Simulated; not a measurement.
Consider Sn2SbS2I3 (Cmcm).

It takes space group Cmcm (No. 63, orthorhombic). The conventional cell has a = 4.349 Å, b = 14.465 Å, c = 16.048 Å, α = 90.00°, β = 90.00°, γ = 90.00°. Nearest to Sn lie 3 S at 2.62 to 2.78 Å and 2 I at 3.42 Å. Nearest to Sb lie 2 S at 2.81 Å and 6 I at 3.03 to 3.49 Å. Nearest to S lie 3 Sn at 2.62 to 2.78 Å and 1 Sb at 2.81 Å. Nearest to I lie 2 Sn at 3.42 Å and 2 Sb at 3.49 Å. Nearest to I lie 2 Sb at 3.03 Å. Farther neighbours and most contacts between anions are not listed.

```yaml
crystal:
  lattice:
    - [2.17436, -7.23255, 0.00000]
    - [2.17436, 7.23255, 0.00000]
    - [0.00000, 0.00000, 16.04790]
  atoms:
    - { symbol: Sn, position: [0.86676, 0.13324, 0.47930] }
    - { symbol: Sn, position: [0.13324, 0.86676, 0.97930] }
    - { symbol: Sn, position: [0.13324, 0.86676, 0.52070] }
    - { symbol: Sn, position: [0.86676, 0.13324, 0.02070] }
    - { symbol: Sb, position: [0.79587, 0.20413, 0.75000] }
    - { symbol: Sb, position: [0.20413, 0.79587, 0.25000] }
    - { symbol: S, position: [0.27125, 0.72875, 0.08539] }
    - { symbol: S, position: [0.27125, 0.72875, 0.41461] }
    - { symbol: S, position: [0.72875, 0.27125, 0.58539] }
    - { symbol: S, position: [0.72875, 0.27125, 0.91461] }
    - { symbol: I, position: [0.56732, 0.43268, 0.13242] }
    - { symbol: I, position: [0.43268, 0.56732, 0.63242] }
    - { symbol: I, position: [0.85018, 0.14982, 0.25000] }
    - { symbol: I, position: [0.43268, 0.56732, 0.86758] }
    - { symbol: I, position: [0.56732, 0.43268, 0.36758] }
    - { symbol: I, position: [0.14982, 0.85018, 0.75000] }
```

The cell and positions are those that the Materials Project relaxed with its own functionals (PBE, PBE+U or r2SCAN), kept fixed. Spin-orbit coupling is left out unless a run names it.

Gaps computed with an electronic-structure code without a self-energy: LDA 0.56 eV.

Estimate the G0W0@LDA gap with 4×4×2 mesh, 1506 empty bands, screening to 120 eV, hard PAW files.

About 1.11 eV: on its mesh the run moves the gap from 0.56 eV by +0.55 eV. Bands and cutoff are finite, so the gap is not at the basis limit. The miss can reach some tenths of an eV and take either sign; the mesh is an error of its own. The many-body steps are scalar-relativistic: spin-orbit coupling is not in them.

Wall times of the underlying runs (LDA, Sn2SbS2I3, 16 atoms), all on 1 × NVIDIA GB200 (shared by up to 2 runs) with 16 threads of Arm Neoverse V2, shared host:

| run | k-mesh | cutoff | empty bands | screening cutoff | frequencies | wall time |
| --- | --- | --- | --- | --- | --- | --- |
| SCF and bands | 6×6×2 | 420 eV | – | – | – | 5.9 s |
| G0W0 | 4×4×2 | 640 eV | 1506 | 120 eV | contour deformation | 5.1 min |

[Paths, hosts, dates, memory and timing lines, banners, echoed tables and standing remarks are left out of the program output.]

[Logs are printed without paths, hosts, clocks, repeated set-up lines and the standing remarks that a program may print on its own settings, such as how far it seeks lower states.]

[Runs of the session that timed out or met a known fault of the program may be left out.]

[Cells called generated may have been cut or substituted from an entry of the Crystallography Open Database or the Materials Project.]

[Hosts, paths, dates, database ids (printed as entryN), source tags and the programs' standing remarks are cut or masked in the printed files.]
